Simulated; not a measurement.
**Collinear magnetic orders of MnIr**

A self-consistent run ends on one state, which hangs on the start. Several orders of MnIr are therefore started and their energies compared.

Calculated with an electronic-structure code; LDA; plane-wave spin-polarised DFT, collinear, default PAW files, self-consistent single point.

This is a report of a sequence of runs, with most program output left out.

## 1. The structure

It takes space group P4/mmm (No. 123, tetragonal). Conventional cell: a = 2.726 Å, b = 2.726 Å, c = 3.643 Å, α = 90.00°, β = 90.00°, γ = 90.00°. Nearest to Mn lie 8 Ir at 2.65 Å and 4 Mn at 2.73 Å. Ir has 8 Mn at 2.65 Å and 4 Ir at 2.73 Å nearest. Farther neighbours are not listed.

## 2. Run 1 (ferro +)

The density is converged from the given moments; the state reached depends on that start.

All moments start parallel, the simplest order.

input.yaml reads:

```yaml
crystal:
  lattice:
    - [2.7258966415, 0.0, 0.0]
    - [0.0, 2.7258966415, 0.0]
    - [0.0, 0.0, 3.643]
  atoms:
    - { symbol: Mn, position: [0.5, 0.5, 0.5], spin: 3.5 }
    - { symbol: Ir, position: [0.0, 0.0, 0.0] }
magnetization:
  spin_polarized: true
kpoints:
  mp_grid: { grid: [12, 12, 10] }
hamiltonian:
  xc: lda
scf:
  occupations: { method: fermi_dirac, width: 0.1 }
  lower_state_search: "off"
checkpoint:
  write: ground.run
  compress: false
  write_wavefunctions: false
  write_every: 100000
output:
  write_density: true
  write_potential: true
  elf: true
  volumetric_format: npy
```

Launch:

```bash
$ dft run input.yaml --threads 2 --pin off --max-ram 5120MiB --backend cpu --events-out ev --progress --plain --runs-dir out
```

Elapsed: 13 s, on 2 threads of Arm Neoverse V1, shared host; peak memory 0.41 GiB.

Site moment by atom:

| atom | site moment (μB) |
| --- | --- |
| Mn1 | 1.43 |
| Ir2 | -0.09 |

The run ends ferromagnetic, with moments up to 1.43 μB.

Spin density in the ac plane at fractional y = 0.000, with atoms of Ir within 0.2 Å of it.

Ten even steps from '_' (-0.046 e/Å³) to '@' (0.065 e/Å³):
```
::....========--========....
##--__..--------------..__--
@@**....::----------::....**
##++--::::----------::::--++
++==----------------------==
------------======----------
--------==============------
------==================----
------==================----
------==================----
------==================----
--------==============------
------------======----------
++==----------------------==
##++--::::----------::::--++
@@**....::----------::....**
##--__..--------------..__--
::....========--========....
....==****==========****==..
```
Columns run along a (2.7 Å), rows up along c (3.6 Å). Atoms in or near the plane, at fractional coordinates: Ir at (0.00, 0.00).

Valence density in the ac plane at fractional y = 0.000, with atoms of Ir within 0.2 Å of it. It is the smooth field of the valence electrons, not physical close to the nuclei.

Ten even steps from '_' (0.2 e/Å³) to '@' (9.0 e/Å³):
```
@@@@%%==..__________..==%%@@
%%%%**--..__________..--**%%
++++--..______________..--++
::::..__________________..::
____________________________
____________________________
____________________________
____________________________
____________________________
____________________________
____________________________
____________________________
____________________________
____________________________
::::..__________________..::
++++--..______________..--++
%%%%**--..__________..--**%%
@@@@%%==..__________..==%%@@
@@@@%%++::__________::++%%@@
```
Columns run along a (2.7 Å), rows up along c (3.6 Å). Atoms in or near the plane, at fractional coordinates: Ir at (0.00, 0.00).

ELF in the ac plane at fractional y = 0.000, with atoms of Ir within 0.2 Å of it. It is the smooth field of the valence electrons, not physical close to the nuclei.

Values, 18 rows by 14 columns, each cell a mean:
```
0.45 0.55 0.66 0.63 0.44 0.28 0.31 0.37 0.31 0.28 0.44 0.63 0.66 0.55
0.65 0.66 0.66 0.56 0.37 0.27 0.31 0.36 0.31 0.27 0.37 0.56 0.66 0.66
0.65 0.64 0.57 0.43 0.30 0.27 0.33 0.36 0.33 0.27 0.30 0.43 0.57 0.64
0.50 0.48 0.41 0.32 0.29 0.31 0.35 0.37 0.35 0.31 0.29 0.32 0.41 0.48
0.33 0.33 0.31 0.30 0.32 0.34 0.36 0.36 0.36 0.34 0.32 0.30 0.31 0.33
0.28 0.29 0.30 0.32 0.34 0.35 0.35 0.35 0.35 0.35 0.34 0.32 0.30 0.29
0.27 0.28 0.30 0.31 0.32 0.32 0.33 0.33 0.33 0.32 0.32 0.31 0.30 0.28
0.25 0.26 0.27 0.28 0.29 0.30 0.31 0.31 0.31 0.30 0.29 0.28 0.27 0.26
0.24 0.24 0.25 0.27 0.28 0.29 0.30 0.31 0.30 0.29 0.28 0.27 0.25 0.24
0.25 0.25 0.27 0.28 0.29 0.30 0.31 0.31 0.31 0.30 0.29 0.28 0.27 0.25
0.27 0.28 0.29 0.31 0.32 0.32 0.32 0.33 0.32 0.32 0.32 0.31 0.29 0.28
0.28 0.29 0.30 0.32 0.34 0.35 0.35 0.35 0.35 0.35 0.34 0.32 0.30 0.29
0.33 0.32 0.31 0.30 0.32 0.35 0.36 0.36 0.36 0.35 0.32 0.30 0.31 0.32
0.49 0.47 0.40 0.32 0.29 0.31 0.35 0.37 0.35 0.31 0.29 0.32 0.40 0.47
0.65 0.63 0.56 0.43 0.30 0.27 0.33 0.36 0.33 0.27 0.30 0.43 0.56 0.63
0.65 0.66 0.66 0.55 0.37 0.27 0.31 0.36 0.31 0.27 0.37 0.55 0.66 0.66
0.46 0.55 0.66 0.62 0.44 0.28 0.31 0.37 0.31 0.28 0.44 0.62 0.66 0.55
0.29 0.45 0.64 0.64 0.47 0.29 0.31 0.38 0.31 0.29 0.47 0.64 0.64 0.45
```
Columns run along a (2.7 Å), rows up along c (3.6 Å). Atoms in or near the plane, at fractional coordinates: Ir at (0.00, 0.00).

## 3. Start 2: antiferro q=(1/2,1/2,1/2) +−

Wavevectors q are in fractions of the reciprocal vectors of the first cell as typed.

Now an order with opposed moments, at the same cutoff and smearing.

This order needs a doubled cell of 4 atoms.

input.yaml, the sections that differ from step 2:

```yaml
crystal:
  lattice:
    - [5.451793283, 0.0, 0.0]
    - [2.7258966415, 2.7258966415, 0.0]
    - [2.7258966415, 0.0, 3.643]
  atoms:
    - { symbol: Mn, position: [0.75, 0.5, 0.5], spin: 3.5 }
    - { symbol: Mn, position: [0.25, 0.5, 0.5], spin: -3.5 }
    - { symbol: Ir, position: [0.0, 0.0, 0.0] }
    - { symbol: Ir, position: [0.5, 0.0, 0.0] }
kpoints:
  mp_grid: { grid: [12, 12, 12] }
# magnetization, hamiltonian, scf, checkpoint: as in step 2
# output: removed
```

The job ended after 16 s (2 threads; peak memory 0.67 GiB).

Site moment by atom:

| atom | site moment (μB) |
| --- | --- |
| Mn1 | 2.20 |
| Mn2 | -2.20 |
| Ir3 | 0.00 |
| Ir4 | 0.00 |

The run ends antiferromagnetic, with moments up to 2.20 μB, 74.5 meV an atom below the first run in free energy.

## 4. Start 3: antiferro q=(1/2,1/2,0) +−

The cell is doubled to 4 atoms to hold this order.

This run holds the same structure in another cell (c 4.550 → 3.643 Å, α 64.9 → 90.0°, β 53.2 → 90.0°).

input.yaml, the sections that differ from step 3:

```yaml
crystal:
  lattice:
    - [5.451793283, 0.0, 0.0]
    - [2.7258966415, 2.7258966415, 0.0]
    - [0.0, 0.0, 3.643]
  atoms:
    - { symbol: Mn, position: [0.0, 0.5, 0.5], spin: 3.5 }
    - { symbol: Mn, position: [0.5, 0.5, 0.5], spin: -3.5 }
    - { symbol: Ir, position: [0.0, 0.0, 0.0] }
    - { symbol: Ir, position: [0.5, 0.0, 0.0] }
kpoints:
  mp_grid: { grid: [6, 12, 10] }
# magnetization, hamiltonian, scf, checkpoint: as in step 3
```

Elapsed: 10 s, on 2 threads; peak memory 0.53 GiB; 19 s of CPU time.

Site moment by atom:

| atom | site moment (μB) |
| --- | --- |
| Mn1 | 2.64 |
| Mn2 | -2.64 |
| Ir3 | 0.00 |
| Ir4 | 0.00 |

The run ends antiferromagnetic, with moments up to 2.64 μB, 157 meV an atom below the first run in free energy.

## 5. Run 4 (antiferro q=(0,1/2,1/2) +−)

The cell is doubled to 4 atoms to hold this order.

This run holds the same structure in another cell (a 5.452 → 2.726 Å, b 3.855 → 5.452 Å, c 3.643 → 4.550 Å, α 90.0 → 53.2°, γ 45.0 → 90.0°).

input.yaml, the sections that differ from step 4:

```yaml
crystal:
  lattice:
    - [2.7258966415, 0.0, 0.0]
    - [0.0, 5.451793283, 0.0]
    - [0.0, 2.7258966415, 3.643]
  atoms:
    - { symbol: Mn, position: [0.5, 0.0, 0.5], spin: 3.5 }
    - { symbol: Mn, position: [0.5, 0.5, 0.5], spin: -3.5 }
    - { symbol: Ir, position: [0.0, 0.0, 0.0] }
    - { symbol: Ir, position: [0.0, 0.5, 0.0] }
kpoints:
  mp_grid: { grid: [12, 9, 9] }
# magnetization, hamiltonian, scf, checkpoint: as in step 4
```

Wall time 17 s (2 threads); peak memory 0.69 GiB; 31 s of CPU time.

The run ends antiferromagnetic, with moments up to 2.27 μB, 43.3 meV an atom below the first run in free energy.

## 6. Run 5 (antiferro q=(0,0,1/2) +−)

The cell is doubled to 4 atoms to hold this order.

This run holds the same structure in another cell (b 5.452 → 2.726 Å, c 4.550 → 7.286 Å, α 53.2 → 90.0°).

input.yaml, the sections that differ from step 5:

```yaml
crystal:
  lattice:
    - [2.7258966415, 0.0, 0.0]
    - [0.0, 2.7258966415, 0.0]
    - [0.0, 0.0, 7.286]
  atoms:
    - { symbol: Mn, position: [0.5, 0.5, 0.25], spin: 3.5 }
    - { symbol: Mn, position: [0.5, 0.5, 0.75], spin: -3.5 }
    - { symbol: Ir, position: [0.0, 0.0, 0.0] }
    - { symbol: Ir, position: [0.0, 0.0, 0.5] }
kpoints:
  mp_grid: { grid: [12, 12, 5] }
# magnetization, hamiltonian, scf, checkpoint: as in step 5
```

It took 6.6 s on 2 threads; peak memory 0.49 GiB; 13 s of CPU time.

The run ends antiferromagnetic, with moments up to 1.68 μB, 2.01 meV an atom below the first run in free energy.

## 7. Order 6, typed as antiferro q=(0,1/2,0) +−

This order needs a doubled cell of 4 atoms.

This run holds the same structure in another cell (b 2.726 → 5.452 Å, c 7.286 → 3.643 Å).

input.yaml, the sections that differ from step 6:

```yaml
crystal:
  lattice:
    - [2.7258966415, 0.0, 0.0]
    - [0.0, 5.451793283, 0.0]
    - [0.0, 0.0, 3.643]
  atoms:
    - { symbol: Mn, position: [0.5, 0.25, 0.5], spin: 3.5 }
    - { symbol: Mn, position: [0.5, 0.75, 0.5], spin: -3.5 }
    - { symbol: Ir, position: [0.0, 0.0, 0.0] }
    - { symbol: Ir, position: [0.0, 0.5, 0.0] }
kpoints:
  mp_grid: { grid: [12, 6, 10] }
# magnetization, hamiltonian, scf, checkpoint: as in step 6
```

Elapsed: 13 s, on 2 threads; peak memory 0.67 GiB; 26 s of CPU time.

The run ends antiferromagnetic, with moments up to 2.20 μB, 31.4 meV an atom below the first run in free energy.

## 8. Ranking

Lowest of the starts tried; no proof of the ground state. Ranking, by row:

| typed order | final state | order kept | energy over the lowest (meV an atom) | energy (meV a magnetic atom) | largest moment (μB) | net moment (μB a cell) | atoms |
| --- | --- | --- | --- | --- | --- | --- | --- |
| antiferro q=(1/2,1/2,0) +- | antiferromagnetic | yes | 0 | 0 | 2.644 | 0 | 4 |
| antiferro q=(1/2,1/2,1/2) +- | antiferromagnetic | yes | 82.83 | 165.7 | 2.199 | 0 | 4 |
| antiferro q=(0,1/2,1/2) +- | antiferromagnetic | yes | 114 | 228 | 2.273 | 0 | 4 |
| antiferro q=(0,1/2,0) +- | antiferromagnetic | yes | 125.9 | 251.7 | 2.205 | 0 | 4 |
| antiferro q=(0,0,1/2) +- | antiferromagnetic | yes | 155.3 | 310.6 | 1.684 | 0 | 4 |
| ferro + | ferromagnetic | yes | 157.3 | 314.6 | 1.427 | 1.348 | 2 |

## 9. Check by the couplings

Couplings from a run on the lowest state (constrained moments), for some of the shells:

| pair | distance (Å) | mean J (meV) | range within the shell (meV) |
| --- | --- | --- | --- |
| Mn–Mn | 2.73 | -26.6 | 0 |
| Mn–Mn | 3.64 | 6.55 | 0 |
| Mn–Mn | 3.85 | 1.79 | 0 |
| Mn–Mn | 4.55 | -5.44 | 0 |
| Mn–Mn | 5.30 | 5.69 | 0 |
| Mn–Mn | 5.45 | -1.08 | 0 |
| Mn–Mn | 6.10 | -0.497 | 0 |
| Mn–Mn | 6.56 | -0.349 | 0 |

With E = −Σ J e·e over ordered pairs, summed pair by pair out to 10.95 Å, the orders cost (meV a magnetic atom):

| typed order | self-consistent | from the couplings |
| --- | --- | --- |
| antiferro q=(1/2,1/2,0) +- | 0.0 | 0.0 |
| antiferro q=(1/2,1/2,1/2) +- | 165.7 | 189.9 |
| antiferro q=(0,1/2,1/2) +- | 228.0 | 183.1 |
| antiferro q=(0,1/2,0) +- | 251.7 | 261.8 |
| antiferro q=(0,0,1/2) +- | 310.6 | 320.2 |
| ferro + | 314.6 | 304.0 |

## 10. Outcome

```json
{
  "lowest state found": "antiferromagnetic (typed antiferro q=(1/2,1/2,0) +−)",
  "largest site moment in that state": "2.64 μB",
  "net moment a cell in that state": "0 μB",
  "next state": "antiferromagnetic, 166 meV a magnetic atom higher"
}
```

Of the runs that finished, the antiferromagnetic state from the start «antiferro q=(1/2,1/2,0) +−» lies lowest, with moments up to 2.64 μB, 166 meV a magnetic atom below the next, another antiferromagnetic state. The couplings rank the orders otherwise than the self-consistent runs; why was not tested.

**Limits.** The k meshes of the cells are not all equivalent, which blurs small differences. Only free energies at a smearing of 0.1 eV are compared; with states at the Fermi level the differences shift at zero width. Only the starts of this study were tried; further patterns, canted and longer-period orders are not in the ranking. The cell is a database entry; whether it is the phase that this substance takes at low temperature was not checked, so the results belong to this structure alone. The program's own search for lower states was off in the run that this rests on.

[Logs and program files are shortened in this print: banners, set-up blocks, solver, clock and traceback lines can be left out without a mark of their own.]

[Logs are printed without paths, hosts, clocks, repeated set-up lines and the standing remarks that a program may print on its own settings, such as how far it seeks lower states.]

[Hosts, paths, dates, database ids (printed as entryN), source tags and the programs' standing remarks are cut or masked in the printed files.]

[Where a cell is said to come from a database of computed structures, the database is the Materials Project.]
